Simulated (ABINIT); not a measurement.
**How CaF2 (Fluorite) absorbs and reflects light**

Wanted: where CaF2 (Fluorite) starts to absorb, how strongly, and its refractive index.

Program: ABINIT 10.8.3. Level of theory: DFT, PBE, plane waves with norm-conserving potentials (PseudoDojo), scalar-relativistic, independent-particle linear optical response without local fields. Results are calculated unless marked as measured.

## (1) Starting point

It takes space group Fm-3m (No. 225, cubic). The conventional cell has a = 5.462 Å, b = 5.462 Å, c = 5.462 Å, α = 90.00°, β = 90.00°, γ = 90.00°. Nearest to Ca lie 8 F at 2.37 Å. F has 4 Ca at 2.37 Å nearest. Farther neighbours and most contacts between anions are not listed.

## (2) Ground state, bands and velocity matrix elements

First the ground state: is it a metal or has it a gap?

This step: DFT, PBE, plane waves with norm-conserving potentials (PseudoDojo), scalar-relativistic, ground state, bands at fixed density and velocity matrix elements (ABINIT 10.8.3).

Input file run.abi:

```
# ground state, bands on a dense mesh, and the derivatives d/dk of the wave functions
ndtset 3

ngkpt1 7 7 7
shiftk1 0.0 0.0 0.0
tolvrs1 1.0d-12
nband1 16
prtden1 1

iscf2 -2
getden2 1
ngkpt2 10 10 10
shiftk2 0.0 0.0 0.0
kptopt2 1
nband2 34
nbdbuf2 4
tolwfr2 1.0d-14

optdriver3 8
wfk_task3 "wfk_ddk"
prtevk3 1
getwfk3 2
getden3 1
iscf3 -2
ngkpt3 10 10 10
shiftk3 0.0 0.0 0.0
kptopt3 1
nband3 34

nshiftk 1
occopt 3
tsmear 0.001837
ecut 45.0
nstep 80
iomode 3
chksymbreak 0
chkprim 0
chksymtnons 0
acell 3*1.0 Angstrom
rprim
  0.000000000000 2.731000000000 2.731000000000
  2.731000000000 0.000000000000 2.731000000000
  2.731000000000 2.731000000000 0.000000000000
natom 3
ntypat 2
znucl 20 9
typat 1 2 2
xred
  0.000000000000 0.000000000000 0.000000000000
  0.750000000000 0.750000000000 0.750000000000
  0.250000000000 0.250000000000 0.250000000000
pseudos "Ca.upf, F.upf"
```

The run is started by

```bash
mpirun -n 4 abinit run.abi
```

Numbers of over 12 decimals in the logs are rounded to 6 here.

The log of the run:

```text
DATASET    1 : space group Fm -3 m (#225); Bravais cF (face-center cubic)
 DATASET    2 : space group Fm -3 m (#225); Bravais cF (face-center cubic)
 DATASET    3 : space group Fm -3 m (#225); Bravais cF (face-center cubic)
            ngfft          48      48      48
                         0.06997    0.06997    0.06997    0.03499    0.01749    0.06997
                         0.06997    0.03499    0.01749    0.03499    0.06997    0.13994
                         0.00600    0.02400    0.02400    0.02400    0.02400    0.02400
                         0.02400    0.02400    0.01200    0.00600    0.02400    0.02400
                         0.02400    0.02400    0.02400    0.01200    0.00600    0.02400
                         0.02400    0.02400    0.01200    0.00600    0.02400    0.01200
                         0.00300    0.02400    0.04800    0.04800    0.02400    0.02400
                         0.04800    0.04800    0.04800    0.02400    0.02400    0.04800
                         0.02400    0.01200    0.02400    0.02400    0.01200
                         0.00600    0.02400    0.02400    0.02400    0.02400    0.02400
                         0.02400    0.02400    0.01200    0.00600    0.02400    0.02400
                         0.02400    0.02400    0.02400    0.01200    0.00600    0.02400
                         0.02400    0.02400    0.01200    0.00600    0.02400    0.01200
                         0.00300    0.02400    0.04800    0.04800    0.02400    0.02400
                         0.04800    0.04800    0.04800    0.02400    0.02400    0.04800
                         0.02400    0.01200    0.02400    0.02400    0.01200
== DATASET  1 ==================================================================
 Real(R)+Recip(G) space primitive vectors, cartesian coordinates (Bohr,Bohr^-1):
 R(1)=  0.0000000  5.1608420  5.1608420  G(1)= -0.0968834  0.0968834  0.0968834
 R(2)=  5.1608420  0.0000000  5.1608420  G(2)=  0.0968834 -0.0968834  0.0968834
 R(3)=  5.1608420  5.1608420  0.0000000  G(3)=  0.0968834  0.0968834 -0.0968834
 Unit cell volume ucvol=  2.7491073E+02 bohr^3
 Angles (23,13,12)=  6.00000000E+01  6.00000000E+01  6.00000000E+01 degrees
 getcut: wavevector=  0.0000  0.0000  0.0000  ngfft=  48  48  48
     iter   Etot(hartree)      deltaE(h)  residm     vres2
 ETOT  1  -88.151562476014    -8.815E+01 1.092E-01 4.638E+02
 ETOT  2  -88.179964491940    -2.840E-02 1.636E-02 5.170E+02
 ETOT  3  -88.284133027359    -1.042E-01 5.318E-03 1.033E+01
 ETOT  4  -88.285489449623    -1.356E-03 3.386E-03 2.985E-01
 ETOT  5  -88.285512692133    -2.324E-05 1.455E-03 2.417E-02
 ETOT  6  -88.285513613846    -9.217E-07 8.935E-04 1.054E-03
 ETOT  7  -88.285513630906    -1.706E-08 1.050E-03 2.116E-05
 ETOT  8  -88.285513633639    -2.733E-09 8.469E-04 1.049E-07
 ETOT  9  -88.285513633655    -1.522E-11 1.055E-03 2.642E-09
 ETOT 10  -88.285513633653     1.648E-12 1.233E-03 2.069E-10
 ETOT 11  -88.285513633652     1.222E-12 1.501E-03 3.649E-12
 ETOT 12  -88.285513633652     7.105E-14 1.356E-03 1.165E-13
 At SCF step   12       vres2   =  1.17E-13 < tolvrs=  1.00E-12 =>converged.
 Cartesian components of stress tensor (hartree/bohr^3)
  sigma(1 1)= -6.45040747E-05  sigma(3 2)=  0.00000000E+00
  sigma(2 2)= -6.45040747E-05  sigma(3 1)=  0.00000000E+00
  sigma(3 3)= -6.45040747E-05  sigma(2 1)=  0.00000000E+00
 Mean square residual over all n,k,spin=   71.270E-07; max=  13.559E-04
 Fermi (or HOMO) energy (hartree) =   0.16596   Average Vxc (hartree)=  -0.35627
 Eigenvalues (hartree) for nkpt=  20  k points:
 kpt#   1, nband= 16, wtk=  0.00292, kpt=  0.0000  0.0000  0.0000 (reduced coord)
  -1.27967   -0.68511   -0.65678   -0.57890   -0.57890   -0.57890   -0.03236   -0.03236
  -0.03236    0.03517    0.03517    0.03517    0.31392    0.38217    0.38217    0.45717
   2.00000    2.00000    2.00000    2.00000    2.00000    2.00000    2.00000    2.00000
   2.00000    2.00000    2.00000    2.00000    0.00000    0.00000    0.00000    0.00000
kinetic             :  4.57729976469326E+01
hartree             :  2.24579127246644E+01
xc                  : -1.85397035793304E+01
Ewald energy        : -6.00259886384456E+01
psp_core            :  1.92823882838467E+00
local_psp           : -7.79752230947279E+01
non_local_psp       : -1.90374752112952E+00
internal            : -8.82855136336517E+01
'-kT*entropy'       :  1.87894233115788E-15
total_energy        : -8.82855136336517E+01
total_energy_eV     : -2.40237121141012E+03
 Cartesian components of stress tensor (hartree/bohr^3)
  sigma(1 1)= -6.45040747E-05  sigma(3 2)=  0.00000000E+00
  sigma(2 2)= -6.45040747E-05  sigma(3 1)=  0.00000000E+00
  sigma(3 3)= -6.45040747E-05  sigma(2 1)=  0.00000000E+00
-Cartesian components of stress tensor (GPa)         [Pressure=  1.8978E+00 GPa]
== DATASET  2 ==================================================================
 Real(R)+Recip(G) space primitive vectors, cartesian coordinates (Bohr,Bohr^-1):
 R(1)=  0.0000000  5.1608420  5.1608420  G(1)= -0.0968834  0.0968834  0.0968834
 R(2)=  5.1608420  0.0000000  5.1608420  G(2)=  0.0968834 -0.0968834  0.0968834
 R(3)=  5.1608420  5.1608420  0.0000000  G(3)=  0.0968834  0.0968834 -0.0968834
 Unit cell volume ucvol=  2.7491073E+02 bohr^3
 Angles (23,13,12)=  6.00000000E+01  6.00000000E+01  6.00000000E+01 degrees
 getcut: wavevector=  0.0000  0.0000  0.0000  ngfft=  48  48  48
 Mean square residual over all n,k,spin=   43.595E-16; max=  99.989E-16
 Eigenvalues (hartree) for nkpt=  47  k points:
 kpt#   1, nband= 34, wtk=  0.00100, kpt=  0.0000  0.0000  0.0000 (reduced coord)
  -1.27967   -0.68511   -0.65678   -0.57890   -0.57890   -0.57890   -0.03236   -0.03236
  -0.03236    0.03517    0.03517    0.03517    0.31392    0.38217    0.38217    0.45717
   0.45717    0.45717    0.66866    0.66866    0.66866    0.88585    0.91332    0.91332
   0.98171    0.98171    0.98171    1.05534    1.05534    1.05534    1.26716    1.35600
== DATASET  3 ==================================================================
            ngfft          48      48      48
                         0.06997    0.06997    0.06997    0.03499    0.01749    0.06997
                         0.06997    0.03499    0.01749    0.03499    0.06997    0.13994
[...]
0.00300    0.02400    0.04800    0.04800    0.02400    0.02400
                         0.04800    0.04800    0.04800    0.02400    0.02400    0.04800
                         0.02400    0.01200    0.02400    0.02400    0.01200
                         0.00600    0.02400    0.02400    0.02400    0.02400    0.02400
                         0.02400    0.02400    0.01200    0.00600    0.02400    0.02400
                         0.02400    0.02400    0.02400    0.01200    0.00600    0.02400
                         0.02400    0.02400    0.01200    0.00600    0.02400    0.01200
                         0.00300    0.02400    0.04800    0.04800    0.02400    0.02400
                         0.04800    0.04800    0.04800    0.02400    0.02400    0.04800
                         0.02400    0.01200    0.02400    0.02400    0.01200
[shortened to cell, iterations, levels, energies and stress; the echo of variables, forces, comments, warnings and credits are left out]
```

Wall time 32 s (4 MPI ranks of AMD EPYC 9R45, shared host); peak memory 0.14 GiB.

This step gave:

```
total energy           : -88.29 Ha
gap on the k-mesh      : 7.331 eV
direct gap on the mesh : 7.585 eV
```

There is a gap, 7.33 eV on this mesh (points off the mesh can give less), so no carriers' term is needed.

## (3) Optical response

The spectrum is a sum over vertical transitions between filled and empty bands at the fixed density, so many empty bands are needed.

This step: DFT, PBE, plane waves with norm-conserving potentials (PseudoDojo), scalar-relativistic, independent-particle linear optical response without local fields (ABINIT 10.8.3).

Input file optic.abi:

```
&FILES
 ddkfile_1 = 'runo_DS3_1_EVK.nc',
 ddkfile_2 = 'runo_DS3_2_EVK.nc',
 ddkfile_3 = 'runo_DS3_3_EVK.nc',
 wfkfile = 'runo_DS2_WFK.nc'
/
&PARAMETERS
 broadening = 0.001837,
 domega = 0.0020212,
 maxomega = 0.80849,
 scissor = 0.0,
 tolerance = 0.002,
 nband_sum = 30
/
&COMPUTATIONS
 num_lin_comp = 1,
 lin_comp = 11,
 num_nonlin_comp = 0,
 num_linel_comp = 0,
 num_nonlin2_comp = 0
/
```

The run is started by

```bash
optic optic.abi
```

The log of the run:

```text

 OPTIC has originally been developed by
 S. Sharma, J. K. Dewhurst and C. Ambrosch-Draxl, Phys. Rev. B 67, 165332 (2003), and
 S. Sharma and C. Ambrosch-Draxl, Physica Scripta T 109 (2004).

 rprimd(bohr)      =   0.00000   5.16084   5.16084
                       5.16084   0.00000   5.16084
                       5.16084   5.16084   0.00000
 natom             =       3
 nkpt,mband        =      47      34
 ecut              =  45.00000 Ha
 newocc: new Fermi energy is       0.242092 , with nelect=     24.000000, Number of bisection calls: 4
 Fermi level: 6.5877  (eV)

 fermie            =   0.24209 Ha   6.58766 eV
 Scissor shift     =   0.00000 Ha
 Tolerance on closeness to singularities     =   0.00200 Ha
 Smearing factor      =   0.00184 Ha
 Will use the antiresonant approximation (meaning that the antiresonant terms are neglected)
 Will not perform the bands decomposition
 linear coeffs to be calculated :
 11
 non-linear coeffs to be calculated :

 electronic part of electro-optic coeffs to be calculated :

 non-linear coeffs (V2) to be calculated :

 linear optic matrix elements will be printed :0
 optic : Call pmat2cart
 No scissor shift to be applied. Returning to main optic routine.
 optic : Call linopt
  linopt            1           1
 calculated the component:           1           1   of dielectric function
  with broadening:         (0.000000,1.83700000000000009E-003)
 and scissors shift:   0.000000
 energy window:   68.726294      eV   2.525645      Ha
 optic : Call nlinopt
 optic : Call linelop
 optic : Call nonlinopt

================================================================================

 Calculation completed.
-
program: optic
version: 10.8.3
start_datetime:
end_datetime:
overall_cpu_time:           0.1
overall_wall_time:           0.1
mpi_procs: 1
omp_threads: 1
...
```

The job ended after 0.67 s (1 thread; peak memory 0.05 GiB).

This step gave:

| Quantity | Value |
| --- | --- |
| electronic dielectric constant ε∞, mean over x, y and z (by symmetry where fewer were run) | 2.280 |
| centre of weight of the strongest loss peak in the window | 13.27 eV |

The Im ε, E ∥ x has structure finer than the step of the table below, so its rows give means over 0.5 eV, whole bins alone (the curve runs from 0.0550 to 21.9 eV). Peaks (eV: height): 9.84: 4.70, 10.23: 5.31, 10.50: 5.49, 10.78: 5.51, 12.15: 2.79.

Sum at mesh points, not converged in k; values under the direct gap are tails of Lorentzian lines. The Im ε, E ∥ x by photon energy; means over each step:

photon energy (eV), Im ε, E ∥ x and a bar:
```
      0.5       0.00 
      1.0       0.00 
      1.5       0.00 
      2.0       0.00 
      2.5       0.00 
      3.0       0.00 
      3.5       0.00 
      4.0       0.00 
      4.5       0.01 
      5.0       0.01 
      5.5       0.01 
      6.0       0.01 
      6.5       0.01 
      7.0       0.02 
      7.5       0.07 
      8.0       0.36 ##
      8.5       0.59 ####
      9.0       0.69 ####
      9.5       1.78 ###########
     10.0       4.30 ###########################
     10.5       4.79 ##############################
     11.0       3.73 #######################
     11.5       2.75 #################
     12.0       2.32 ###############
     12.5       1.63 ##########
     13.0       0.72 #####
     13.5       0.34 ##
     14.0       0.29 ##
     14.5       0.30 ##
     15.0       0.49 ###
     15.5       0.57 ####
     16.0       0.66 ####
     16.5       0.60 ####
     17.0       0.64 ####
     17.5       0.67 ####
     18.0       0.60 ####
     18.5       0.54 ###
     19.0       0.64 ####
     19.5       0.64 ####
     20.0       0.51 ###
     20.5       0.69 ####
     21.0       0.72 #####
     21.5       0.66 ####
```

The reflectivity at normal incidence, E ∥ x has structure finer than the step of the table below, so its rows give means over 0.5 eV, whole bins alone (the curve runs from 0.0550 to 21.9 eV). Peaks (eV: height): 10.50: 26.7, 10.78: 29.9, 11.60: 23.7, 11.77: 23.9, 12.21: 26.5, 12.54: 32.8, 12.76: 28.7.

Sum at mesh points, not converged in k. Table of reflectivity at normal incidence, E ∥ x by photon energy; means over each step:

| photon energy (eV) | reflectivity at normal incidence, E ∥ x (%) |
| --- | --- |
| 0.5 | 4.14 |
| 1.0 | 4.16 |
| 1.5 | 4.20 |
| 2.0 | 4.26 |
| 2.5 | 4.34 |
| 3.0 | 4.45 |
| 3.5 | 4.58 |
| 4.0 | 4.74 |
| 4.5 | 4.94 |
| 5.0 | 5.18 |
| 5.5 | 5.49 |
| 6.0 | 5.88 |
| 6.5 | 6.39 |
| 7.0 | 7.11 |
| 7.5 | 8.31 |
| 8.0 | 9.37 |
| 8.5 | 10.4 |
| 9.0 | 12.2 |
| 9.5 | 17.4 |
| 10.0 | 22.0 |
| 10.5 | 24.0 |
| 11.0 | 25.2 |
| 11.5 | 20.6 |
| 12.0 | 20.7 |
| 12.5 | 27.0 |
| 13.0 | 20.9 |
| 13.5 | 7.23 |
| 14.0 | 0.999 |
| 14.5 | 0.701 |
| 15.0 | 1.51 |
| 15.5 | 2.08 |
| 16.0 | 2.29 |
| 16.5 | 2.17 |
| 17.0 | 2.21 |
| 17.5 | 2.61 |
| 18.0 | 2.04 |
| 18.5 | 2.04 |
| 19.0 | 2.78 |
| 19.5 | 2.60 |
| 20.0 | 2.36 |
| 20.5 | 3.25 |
| 21.0 | 3.88 |
| 21.5 | 4.06 |

The loss function −Im 1/ε at q → 0, E ∥ x has structure finer than the step of the table below, so its rows give means over 1 eV, whole bins alone (the curve runs from 0.0550 to 21.9 eV). Peaks (eV: height): 13.3: 1.85, 13.5: 2.39, 14.0: 0.657.

Sum at mesh points, not converged in k; values under the direct gap are tails of Lorentzian lines. The loss function −Im 1/ε at q → 0, E ∥ x by energy loss; means over each step:

| energy loss (eV) | loss function −Im 1/ε at q → 0, E ∥ x |
| --- | --- |
| 1 | 1.5e-4 |
| 2 | 3.1e-4 |
| 3 | 4.9e-4 |
| 4 | 7.1e-4 |
| 5 | 0.00100 |
| 6 | 0.00145 |
| 7 | 0.00262 |
| 8 | 0.0260 |
| 9 | 0.0405 |
| 10 | 0.112 |
| 11 | 0.273 |
| 12 | 0.422 |
| 13 | 1.30 |
| 14 | 0.441 |
| 15 | 0.252 |
| 16 | 0.277 |
| 17 | 0.277 |
| 18 | 0.272 |
| 19 | 0.227 |
| 20 | 0.203 |
| 21 | 0.180 |

From ε follow the optical constants at some laser and lamp lines:

| wavelength (nm) | n | k | R (%) | 1/α |
| --- | --- | --- | --- | --- |
| 1064 | 1.51 | 0.000 | 4.2 | 280 µm |
| 800 | 1.52 | 0.000 | 4.2 | 156 µm |
| 532 | 1.52 | 0.001 | 4.3 | 66 µm |
| 450 | 1.53 | 0.001 | 4.4 | 45 µm |
| 365 | 1.54 | 0.001 | 4.5 | 28 µm |
| 308 | 1.56 | 0.001 | 4.7 | 18 µm |
| 193 | 1.67 | 0.004 | 6.3 | 3.8 µm |

Below the direct gap, k and the depth come from the tails of the Lorentzian lines, not from transitions.

## (4) Outcome

| Property | Result |
| --- | --- |
| electronic dielectric constant ε∞, mean over x, y and z (by symmetry where fewer were run) (independent particles) | 2.28 |
| centre of weight of the strongest loss peak in the window, first axis | 13.3 eV |

In words: At this level (PBE, independent particles) CaF2 has ε∞ = 2.28 and n = 1.51 at 1550 nm. On the mesh the gap is 7.33 eV and the least direct gap 7.59 eV, so on this mesh the band edges lie at different points. Excitons and phonon-assisted transitions are missing, and so are local fields; PBE gaps are as a rule too small, which pulls the onset down and ε∞ up. The sum runs over mesh points 0.20 Å⁻¹ apart with no interpolation, so peaks are partly noise of the mesh and static values carry its error. Besides steps told in other documents, this task had 1 run with a known fault of program or setting; those not told in a step above aren't shown.

[Logs are printed without paths, hosts, clocks, repeated set-up lines and the standing remarks that a program may print on its own settings, such as how far it seeks lower states.]

[Hosts, paths, dates, database ids (printed as entryN), source tags and the programs' standing remarks are cut or masked in the printed files.]
